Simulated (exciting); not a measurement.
## BaF2: the F K edge from the Bethe–Salpeter equation

How far do the exchange and direct terms reshape the F K edge of BaF2?

Calculated with exciting sodium; X-ray absorption, core-level Bethe-Salpeter equation, exchange and statically screened direct term, Tamm-Dancoff, all-electron LAPW+lo LDA.

**1. The structure**

Symmetry: P6_3/mmc, No. 194, hexagonal system. The conventional cell has a = 4.455 Å, b = 4.455 Å, c = 6.217 Å, α = 90.00°, β = 90.00°, γ = 120.00°. Nearest to Ba lie 11 F at 2.57 to 3.11 Å. Nearest to F lie 5 Ba at 2.57 to 3.11 Å. Nearest to F lie 6 F at 3.01 Å and 6 Ba at 3.01 Å. Farther neighbours and most contacts between anions are not listed.

As a file:

```
Ba F
1.0
     4.45539    0.00000    0.00000
    -2.22770    3.85848    0.00000
     0.00000    0.00000    6.21667
Ba F
2 4
Direct
  0.66667 0.33333 0.75000
  0.33333 0.66667 0.25000
  0.33333 0.66667 0.75000
  0.66667 0.33333 0.25000
  0.00000 0.00000 0.00000
  0.00000 0.00000 0.50000
```

Differences between curves are given as r.m.s. difference over r.m.s. height.

**2. The self-consistent potential**

The species files are the program's own, with muffin-tin radii set in the input.

Contents of input.xml:

```
<input>
  <title>BaF2</title>
  <structure speciespath="." autormt="false" epslat="1.0e-5">
    <crystal>
      <basevect>8.4194677575 0.0000000000 0.0000000000</basevect>
      <basevect>-4.2097338787 7.2914729644 0.0000000000</basevect>
      <basevect>0.0000000000 0.0000000000 11.7478037050</basevect>
    </crystal>
    <species speciesfile="Ba.xml" rmt="2.464">
      <atom coord="0.6666666667 0.3333333333 0.7500000000"/>
      <atom coord="0.3333333333 0.6666666667 0.2500000000"/>
    </species>
    <species speciesfile="F.xml" rmt="2.251">
      <atom coord="0.3333333333 0.6666666667 0.7500000000"/>
      <atom coord="0.6666666667 0.3333333333 0.2500000000"/>
      <atom coord="0.0000000000 0.0000000000 0.0000000000"/>
      <atom coord="0.0000000000 0.0000000000 0.5000000000"/>
    </species>
  </structure>
  <groundstate do="fromscratch" xctype="LDA_PW" ngridk="4 4 2" rgkmax="7" gmaxvr="14" nempty="8" swidth="0.001" maxscl="100" epsengy="1e-5"/>
</input>
```

Launch:

```sh
> OMP_NUM_THREADS=1 mpirun -n 4 exciting
```

Numbers of over 12 decimals in the logs are rounded to 6 here.

The program printed:

```text
EXCITING SODIUM started
********************************************************************************
* Ground-state run starting from atomic densities                              *
********************************************************************************
+ Starting initialization                                                      +
[... lattice and species ...]
 Spin treatment                             :    spin-unpolarised
 Number of Bravais lattice symmetries       :      24
[...]
valence-band maximum at    1      0.0000  0.0000  0.0000
     conduction-band minimum at    1      0.0000  0.0000  0.0000
+ Self-consistent loop stopped                                                 +
 STATE.OUT is written
********************************************************************************
* Groundstate module stopped                                                   *
********************************************************************************
 Total time spent (seconds)                 :        89.69
| EXCITING SODIUM stopped                                                      =
[key lines of the parts left out:]
Total energy                               :    -16664.21347245
Fermi energy                               :         0.16150837
```

The job ended after 92 s (4 MPI ranks of Intel Xeon at 2.70GHz, shared host).

The mesh shows a gap of 5.69 eV. Core levels (Dirac, from the valence top):

| atom | level | energy (eV) |
| --- | --- | --- |
| Ba | 2p3/2 | -5147.7 |
| Ba | 3s1/2 | -1230.3 |
| Ba | 3p1/2 | -1087.9 |
| Ba | 3p3/2 | -1014.2 |
| Ba | 3d3/2 | -763.6 |
| Ba | 3d5/2 | -747.9 |
| Ba | 4s1/2 | -233.0 |
| Ba | 4p1/2 | -181.3 |
| Ba | 4p3/2 | -165.8 |
| F | 1s1/2 | -647.4 |

**3. A richer basis for the empty states**

Each species file gets more local orbitals, built from u and its energy derivative at 0.15 Ha and u at 0.9 Ha.

input.xml is that of step 2.

Contents of SPECIES.xml, added lines:

```
<lo l="L">  <!-- L = 0, 1, 2, and 3 from Cs on -->
  <wf matchingOrder="0" trialEnergy="0.1500" searchE="false"/>
  <wf matchingOrder="1" trialEnergy="0.1500" searchE="false"/>
  <wf matchingOrder="0" trialEnergy="0.9000" searchE="false"/>
</lo>
```

Launch:

```sh
> OMP_NUM_THREADS=1 mpirun -n 4 exciting
```

The program printed:

```text
EXCITING SODIUM started
********************************************************************************
* Ground-state run starting from atomic densities                              *
********************************************************************************
+ Starting initialization                                                      +
[... lattice and species ...]
 Spin treatment                             :    spin-unpolarised
 Number of Bravais lattice symmetries       :      24
[...]
valence-band maximum at    1      0.0000  0.0000  0.0000
     conduction-band minimum at    1      0.0000  0.0000  0.0000
+ Self-consistent loop stopped                                                 +
 STATE.OUT is written
********************************************************************************
* Groundstate module stopped                                                   *
********************************************************************************
 Total time spent (seconds)                 :        57.62
| EXCITING SODIUM stopped                                                      =
[key lines of the parts left out:]
Total energy                               :    -16664.21624973
Fermi energy                               :         0.16201244
```

Run time: 58 s. Hardware: 4 MPI ranks.

Against the first ground state the total energy moves by -13 meV an atom and the gap by -0.01 eV.

**4. Screening, kernels and BSE for F atom 5**

The absorber has 2 F at 3.01 Å, 2 Ba at 3.01 Å, 1 F at 3.01 Å, 2 Ba at 3.01 Å, 1 F at 3.01 Å, 1 Ba at 3.01 Å, 2 F at 3.01 Å, 1 Ba at 3.01 Å and 2 F at 3.11 Å (14-fold, site symmetry -3m).

input.xml, as its differences from that of step 3:

```diff
@@ -19,3 +19,20 @@
   </structure>
-  <groundstate do="fromscratch" xctype="LDA_PW" ngridk="4 4 2" rgkmax="7" gmaxvr="14" nempty="8" swidth="0.001" maxscl="100" epsengy="1e-5"/>
+  <groundstate do="skip" xctype="LDA_PW" ngridk="4 4 2" rgkmax="7" gmaxvr="14" nempty="8" swidth="0.001" maxscl="100" epsengy="1e-5"/>
+  <xs xstype="BSE" ngridk="3 3 2" ngridq="3 3 2" vkloff="0.097 0.273 0.493" rgkmax="7" nempty="65" gqmax="3" lmaxapwwf="5" lmaxemat="2" broad="0.01654" tevout="true">
+    <energywindow intv="23.528 25.145" points="439"/>
+    <screening screentype="full" nempty="92"/>
+    <BSE xas="true" xasspecies="2" xasatom="3" xasedge="K" bsetype="singlet" nstlxas="1 61"/>
+    <qpointset>
+      <qpoint>0 0 0</qpoint>
+    </qpointset>
+    <plan>
+      <doonly task="xsgeneigvec"/>
+      <doonly task="writepmatxs"/>
+      <doonly task="scrgeneigvec"/>
+      <doonly task="scrwritepmat"/>
+      <doonly task="screen"/>
+      <doonly task="scrcoulint"/>
+      <doonly task="exccoulint"/>
+    </plan>
+  </xs>
 </input>
```

Contents of input.xml for the last start (plan only):

```
  <plan>
    <doonly task="bse"/>
  </plan>
```

Launch:

```sh
> OMP_NUM_THREADS=1 mpirun -n 4 exciting
> OMP_NUM_THREADS=4 exciting
```

The program printed:

```text
| EXCITING SODIUM started for task xsgeneigvec ( 301)                          =
One-shot GS runs for BSE calculations
One-shot GS runs for k+qmt/2 grids
Info(xsgeneigvec): Generating eigenvectors for Q-point      1
Info(xsgeneigvec): Generation of eigenvectors finished
| EXCITING SODIUM started for task writepmatxs ( 320)                          =
Info(writepmatxs): Momentum matrix elements finished
| EXCITING SODIUM started for task scrgeneigvec ( 401)                         =
One-shot GS runs for BSE calculations
One-shot GS runs for k+qmt/2 grids
[...]
Info(setup_bse_block): Setting up RR part of hamiltonian
Info(setup_bse_block): Singlet spin state
Info(bse): Diagonalizing RR Hamiltonian (TDA)
Info(bse): Invoking Lapack routine ZHEEVR
      2196 eigen solutions found in the interval:
         i1=       1 i2=    2196
Info(bse): Writing excition energies and oscillator strengths to text file.
Info(makespectrum_dist): Making spectrum using formula for coupling with time reversed AR basis.
Info(makespectrum_dist): Using formalism for vanishing momentum transfer.
Info(writederived): Writing quantities derived from the macroscopic dielectric function.
Info(bselauncher): Spectrum finished for iqmt=  1
Info(bselauncher): All done for BSE type singlet
```

It took 13 min on 4 MPI ranks.

Wall time by task: xsgeneigvec 9.2 s, writepmatxs 11 s, scrgeneigvec 6.9 s, scrwritepmat 11 s, screen 99 s, scrcoulint 2.3 min, exccoulint 8.1 min, bse 11 s.

The F K spectrum of F atom 5 (energy from the Kohn–Sham onset, core level to the lowest empty state found on the meshes used, 652.22 eV; the ground-state mesh sets it, and the shifted mesh has its lowest transition 0.72 eV above it; Im ε scaled to the maximum of the singlet run; cut below the end of the band set):

| E (eV) | isotropic | ε ⊥ c | ε ∥ c |
| --- | --- | --- | --- |
| -4.5 | 0.03 | 0.03 | 0.02 |
| -4.0 | 0.04 | 0.04 | 0.03 |
| -3.5 | 0.05 | 0.06 | 0.03 |
| -3.0 | 0.07 | 0.08 | 0.04 |
| -2.5 | 0.10 | 0.13 | 0.06 |
| -2.0 | 0.17 | 0.22 | 0.08 |
| -1.5 | 0.35 | 0.46 | 0.13 |
| -1.0 | 0.92 | 1.28 | 0.22 |
| -0.5 | 1.24 | 1.63 | 0.46 |
| 0.0 | 0.92 | 0.78 | 1.20 |
| 0.5 | 0.95 | 0.53 | 1.78 |
| 1.0 | 0.66 | 0.48 | 1.02 |
| 1.5 | 0.60 | 0.54 | 0.72 |
| 2.0 | 0.60 | 0.66 | 0.48 |
| 2.5 | 0.45 | 0.54 | 0.27 |
| 3.0 | 0.36 | 0.43 | 0.21 |
| 3.5 | 0.32 | 0.37 | 0.24 |
| 4.0 | 0.32 | 0.33 | 0.32 |
| 4.5 | 0.24 | 0.23 | 0.26 |
| 5.0 | 0.19 | 0.19 | 0.18 |
| 5.5 | 0.19 | 0.20 | 0.17 |
| 6.0 | 0.21 | 0.21 | 0.21 |
| 6.5 | 0.22 | 0.20 | 0.24 |
| 7.0 | 0.21 | 0.17 | 0.27 |
| 7.5 | 0.21 | 0.15 | 0.32 |
| 8.0 | 0.21 | 0.14 | 0.35 |
| 8.5 | 0.26 | 0.17 | 0.45 |
| 9.0 | 0.31 | 0.27 | 0.39 |
| 9.5 | 0.33 | 0.31 | 0.36 |
| 10.0 | 0.29 | 0.27 | 0.33 |
| 10.5 | 0.20 | 0.21 | 0.19 |
| 11.0 | 0.17 | 0.18 | 0.14 |
| 11.5 | 0.19 | 0.23 | 0.12 |
| 12.0 | 0.30 | 0.37 | 0.15 |
| 12.5 | 0.26 | 0.30 | 0.18 |
| 13.0 | 0.17 | 0.18 | 0.16 |
| 13.5 | 0.12 | 0.13 | 0.11 |
| 14.0 | 0.11 | 0.12 | 0.10 |
| 14.5 | 0.13 | 0.14 | 0.11 |
| 15.0 | 0.18 | 0.21 | 0.13 |
| 15.5 | 0.19 | 0.21 | 0.14 |
| 16.0 | 0.16 | 0.17 | 0.14 |
| 16.5 | 0.17 | 0.17 | 0.16 |
| 17.0 | 0.17 | 0.18 | 0.17 |
| 17.5 | 0.17 | 0.17 | 0.15 |
| 18.0 | 0.17 | 0.18 | 0.15 |
| 18.5 | 0.20 | 0.22 | 0.15 |
| 19.0 | 0.23 | 0.25 | 0.19 |
| 19.5 | 0.28 | 0.28 | 0.26 |
| 20.0 | 0.31 | 0.33 | 0.27 |
| 20.5 | 0.32 | 0.34 | 0.28 |
| 21.0 | 0.29 | 0.30 | 0.26 |
| 21.5 | 0.29 | 0.29 | 0.27 |
| 22.0 | 0.26 | 0.26 | 0.27 |
| 22.5 | 0.24 | 0.23 | 0.24 |
| 23.0 | 0.20 | 0.19 | 0.23 |

Maxima (height): -0.7 eV (1.36), 0.3 eV (1.01), 1.8 eV (0.61), 9.4 eV (0.33), 12.2 eV (0.31) and 20.3 eV (0.32).

The Hamiltonian has 2196 rows. The lowest groups of eigenvalues and the brightest ones, on the scale above (the program counts from the shifted mesh's onset, 0.72 eV higher). Core spinors bring spin-forbidden partners, so dark means forbidden by spin or by symmetry, and the shifted mesh splits states that symmetry would keep together:

| energy (eV) | states within 10 meV | relative strength |
| --- | --- | --- |
| -1.419 | 2 | 3.3e-4 |
| -0.733 | 1 | dark |
| -0.707 | 2 | 0.97 |
| -0.675 | 1 | 1.00 |
| -0.570 | 2 | 2.4e-4 |
| -0.441 | 2 | 8.0e-4 |
| 0.270 | 2 | 0.27 |
| 0.364 | 2 | 0.12 |
| 0.400 | 2 | 0.26 |
| 0.430 | 2 | 0.19 |
| 8.370 | 2 | 0.12 |

**5. Screening, kernels and BSE for F atom 3**

The absorber has 3 Ba at 2.57 Å and 2 Ba at 3.11 Å (distorted trigonal bipyramidal, site symmetry -6m2). The screening of the first site is kept.

input.xml, as its differences from that of step 4:

```diff
@@ -21,5 +21,5 @@
   <xs xstype="BSE" ngridk="3 3 2" ngridq="3 3 2" vkloff="0.097 0.273 0.493" rgkmax="7" nempty="65" gqmax="3" lmaxapwwf="5" lmaxemat="2" broad="0.01654" tevout="true">
-    <energywindow intv="23.528 25.145" points="439"/>
+    <energywindow intv="23.558 25.175" points="439"/>
     <screening screentype="full" nempty="92"/>
-    <BSE xas="true" xasspecies="2" xasatom="3" xasedge="K" bsetype="singlet" nstlxas="1 61"/>
+    <BSE xas="true" xasspecies="2" xasatom="1" xasedge="K" bsetype="singlet" nstlxas="1 61"/>
     <qpointset>
@@ -28,7 +28,3 @@
     <plan>
-      <doonly task="xsgeneigvec"/>
       <doonly task="writepmatxs"/>
-      <doonly task="scrgeneigvec"/>
-      <doonly task="scrwritepmat"/>
-      <doonly task="screen"/>
       <doonly task="scrcoulint"/>
```

Contents of input.xml for the last start (plan only):

```
  <plan>
    <doonly task="bse"/>
  </plan>
```

The program printed:

```text
| EXCITING SODIUM started for task writepmatxs ( 320)                          =
Info(writepmatxs): Momentum matrix elements finished
| EXCITING SODIUM started for task scrcoulint ( 440)                           =
Info(scrcoulintlauncher): Setting up screened Coulomb interaction matrix W.
Info(scrcoulintlauncher): Using momentum transfer vectors from list :   1 to  1
Info(scrcoulintlauncher): Calculating screened Coulomb interaction matrix W
Info(scrcoulintlauncher): Momentum transfer list index: iqmt=  1
[...]
Info(setup_bse_block): Setting up RR part of hamiltonian
Info(setup_bse_block): Singlet spin state
Info(bse): Diagonalizing RR Hamiltonian (TDA)
Info(bse): Invoking Lapack routine ZHEEVR
      2196 eigen solutions found in the interval:
         i1=       1 i2=    2196
Info(bse): Writing excition energies and oscillator strengths to text file.
Info(makespectrum_dist): Making spectrum using formula for coupling with time reversed AR basis.
Info(makespectrum_dist): Using formalism for vanishing momentum transfer.
Info(writederived): Writing quantities derived from the macroscopic dielectric function.
Info(bselauncher): Spectrum finished for iqmt=  1
Info(bselauncher): All done for BSE type singlet
```

The job ended after 12 min (4 MPI ranks).

Wall time by task: writepmatxs 11 s, scrcoulint 2 min, exccoulint 9.6 min, bse 14 s.

The F K spectrum of F atom 3 (energy from the Kohn–Sham onset, core level to the lowest empty state found on the meshes used, 653.05 eV; the ground-state mesh sets it, and the shifted mesh has its lowest transition 0.72 eV above it; Im ε scaled to the maximum of the singlet run; cut below the end of the band set):

| E (eV) | isotropic | ε ⊥ c | ε ∥ c |
| --- | --- | --- | --- |
| -5.5 | 0.02 | 0.02 | 0.04 |
| -5.0 | 0.03 | 0.02 | 0.05 |
| -4.5 | 0.04 | 0.02 | 0.06 |
| -4.0 | 0.05 | 0.03 | 0.08 |
| -3.5 | 0.06 | 0.04 | 0.12 |
| -3.0 | 0.10 | 0.05 | 0.19 |
| -2.5 | 0.16 | 0.06 | 0.37 |
| -2.0 | 0.36 | 0.09 | 0.89 |
| -1.5 | 0.90 | 0.15 | 2.42 |
| -1.0 | 0.75 | 0.29 | 1.66 |
| -0.5 | 0.65 | 0.66 | 0.63 |
| 0.0 | 0.77 | 0.95 | 0.39 |
| 0.5 | 0.83 | 1.07 | 0.33 |
| 1.0 | 0.79 | 1.07 | 0.23 |
| 1.5 | 0.68 | 0.93 | 0.20 |
| 2.0 | 0.50 | 0.64 | 0.21 |
| 2.5 | 0.43 | 0.50 | 0.28 |
| 3.0 | 0.41 | 0.47 | 0.28 |
| 3.5 | 0.38 | 0.42 | 0.29 |
| 4.0 | 0.36 | 0.39 | 0.30 |
| 4.5 | 0.30 | 0.34 | 0.22 |
| 5.0 | 0.22 | 0.26 | 0.16 |
| 5.5 | 0.21 | 0.24 | 0.14 |
| 6.0 | 0.21 | 0.24 | 0.14 |
| 6.5 | 0.23 | 0.28 | 0.14 |
| 7.0 | 0.21 | 0.25 | 0.12 |
| 7.5 | 0.19 | 0.23 | 0.12 |
| 8.0 | 0.21 | 0.25 | 0.11 |
| 8.5 | 0.28 | 0.35 | 0.15 |
| 9.0 | 0.30 | 0.34 | 0.22 |
| 9.5 | 0.27 | 0.29 | 0.23 |
| 10.0 | 0.30 | 0.28 | 0.32 |
| 10.5 | 0.33 | 0.30 | 0.39 |
| 11.0 | 0.26 | 0.21 | 0.36 |
| 11.5 | 0.22 | 0.15 | 0.36 |
| 12.0 | 0.23 | 0.14 | 0.43 |
| 12.5 | 0.19 | 0.12 | 0.34 |
| 13.0 | 0.18 | 0.10 | 0.33 |
| 13.5 | 0.15 | 0.10 | 0.24 |
| 14.0 | 0.12 | 0.08 | 0.19 |
| 14.5 | 0.10 | 0.07 | 0.17 |
| 15.0 | 0.12 | 0.08 | 0.19 |
| 15.5 | 0.12 | 0.09 | 0.17 |
| 16.0 | 0.12 | 0.11 | 0.14 |
| 16.5 | 0.15 | 0.14 | 0.18 |
| 17.0 | 0.20 | 0.18 | 0.22 |
| 17.5 | 0.20 | 0.20 | 0.22 |
| 18.0 | 0.18 | 0.17 | 0.19 |
| 18.5 | 0.18 | 0.16 | 0.23 |
| 19.0 | 0.21 | 0.17 | 0.29 |
| 19.5 | 0.24 | 0.20 | 0.31 |
| 20.0 | 0.21 | 0.19 | 0.26 |
| 20.5 | 0.20 | 0.19 | 0.23 |
| 21.0 | 0.22 | 0.22 | 0.21 |
| 21.5 | 0.25 | 0.28 | 0.19 |
| 22.0 | 0.25 | 0.30 | 0.17 |
| 22.5 | 0.24 | 0.29 | 0.14 |
| 23.0 | 0.20 | 0.24 | 0.12 |

Maxima (height): -1.4 eV (1.00), 0.3 eV (0.86), 8.9 eV (0.30), 10.3 eV (0.33), 11.8 eV (0.24), 19.6 eV (0.24) and 21.8 eV (0.26); 2 lower ones aren't listed.

The Hamiltonian has 2196 rows. The lowest groups of eigenvalues and the brightest ones, on the scale above (the program counts from the shifted mesh's onset, 0.72 eV higher). Core spinors bring spin-forbidden partners, so dark means forbidden by spin or by symmetry, and the shifted mesh splits states that symmetry would keep together:

| energy (eV) | states within 10 meV | relative strength |
| --- | --- | --- |
| -1.400 | 1 | dark |
| -1.359 | 1 | 1.00 |
| -1.068 | 2 | 2.8e-4 |
| -0.825 | 4 | 0.0017 |
| -0.442 | 2 | 0.14 |
| -0.427 | 2 | 0.13 |
| 0.217 | 2 | 0.16 |
| 0.242 | 2 | 0.18 |
| 1.063 | 2 | 0.10 |
| 1.437 | 2 | 0.085 |

**6. Independent particles**

input.xml, as its differences from that of step 5:

```diff
@@ -23,3 +23,3 @@
     <screening screentype="full" nempty="92"/>
-    <BSE xas="true" xasspecies="2" xasatom="1" xasedge="K" bsetype="singlet" nstlxas="1 61"/>
+    <BSE xas="true" xasspecies="2" xasatom="1" xasedge="K" bsetype="IP" nstlxas="1 61"/>
     <qpointset>
@@ -28,5 +28,3 @@
     <plan>
-      <doonly task="writepmatxs"/>
-      <doonly task="scrcoulint"/>
-      <doonly task="exccoulint"/>
+      <doonly task="bse"/>
     </plan>
```

Launch:

```sh
> OMP_NUM_THREADS=4 exciting
```

The program printed:

```text
| EXCITING SODIUM started for task bse ( 445)                                  =
Info(bselauncher): Init time:    1.374445
Info(bselauncher): Setting up and diagonalizing BSE Hamiltonian.
Info(bselauncher): Using momentum transfer vectors from list :   1 to  1
Info(bselauncher): Distributing qmt-points over   1 processes.
Info(bselauncher): BSE type: IP
Info(bselauncher): Momentum transfer list index: iqmt=  1
Info(bselauncher): Momentum transfer: vqmtl=   0.000   0.000   0.000
Info(bse): Inspecting occupations...
Info(setranges_modxs): Number of non-reduced k-points:       18
[...]
highest unoccupied state:  95
  Opening gap with a scissor of:      0.000/H      0.000/eV
Info(select_transitions): Number of participating transitions:    2196
Info(bse): Selecting transitions...
Info(bse):bsegap (eV):   653.769312
Info(bse): IP requested, nothing much to do
Info(bse): Writing excition energies and oscillator strengths to text file.
Info(makespectrum_dist): Making spectrum using formula for coupling with time reversed AR basis.
Info(makespectrum_dist): Using formalism for vanishing momentum transfer.
Info(writederived): Writing quantities derived from the macroscopic dielectric function.
Info(bselauncher): Spectrum finished for iqmt=  1
Info(bselauncher): All done for BSE type IP
```

The job ended after 3 s (4 threads).

Maxima (height): 1.9 eV (0.47), 3.5 eV (0.55), 4.4 eV (0.56), 6.0 eV (0.50) and 12.1 eV (0.41); 4 lower ones aren't listed. Against the singlet run the r.m.s. difference is 73 %. Moving the earlier curve by +3.2 eV leaves 34 %. The highest maximum lies at 4.4 eV (0.56), against -1.4 eV (1.00).

**7. Exchange alone**

input.xml, as its differences from that of step 6:

```diff
@@ -23,3 +23,3 @@
     <screening screentype="full" nempty="92"/>
-    <BSE xas="true" xasspecies="2" xasatom="1" xasedge="K" bsetype="IP" nstlxas="1 61"/>
+    <BSE xas="true" xasspecies="2" xasatom="1" xasedge="K" bsetype="RPA" nstlxas="1 61"/>
     <qpointset>
```

Launch:

```sh
> OMP_NUM_THREADS=4 exciting
```

The program printed:

```text
| EXCITING SODIUM started for task bse ( 445)                                  =
Info(bselauncher): Init time:    1.741263
Info(bselauncher): Setting up and diagonalizing BSE Hamiltonian.
Info(bselauncher): Using momentum transfer vectors from list :   1 to  1
Info(bselauncher): Distributing qmt-points over   1 processes.
Info(bselauncher): BSE type: RPA
Info(bselauncher): Momentum transfer list index: iqmt=  1
Info(bselauncher): Momentum transfer: vqmtl=   0.000   0.000   0.000
Info(bse): Inspecting occupations...
Info(setranges_modxs): Number of non-reduced k-points:       18
[...]
Info(setup_bse_block): Setting up RR part of hamiltonian
Info(setup_bse_block): Using RPA approximation
Info(bse): Diagonalizing RR Hamiltonian (TDA)
Info(bse): Invoking Lapack routine ZHEEVR
      2196 eigen solutions found in the interval:
         i1=       1 i2=    2196
Info(bse): Writing excition energies and oscillator strengths to text file.
Info(makespectrum_dist): Making spectrum using formula for coupling with time reversed AR basis.
Info(makespectrum_dist): Using formalism for vanishing momentum transfer.
Info(writederived): Writing quantities derived from the macroscopic dielectric function.
Info(bselauncher): Spectrum finished for iqmt=  1
Info(bselauncher): All done for BSE type RPA
```

Wall time 16 s (4 threads).

Maxima (height): 1.9 eV (0.47), 3.5 eV (0.54), 4.4 eV (0.56), 6.0 eV (0.50) and 12.1 eV (0.41); 4 lower ones aren't listed. Against the independent-particle run the r.m.s. difference is 1 %.

[end of part 1 of 2]

[Banner, clock and machine lines of the logs are left out without a mark of their own.]

[Logs are printed without paths, hosts, clocks, repeated set-up lines and the standing remarks that a program may print on its own settings, such as how far it seeks lower states.]

[Hosts, paths, dates, database ids (printed as entryN), source tags and the programs' standing remarks are cut or masked in the printed files.]
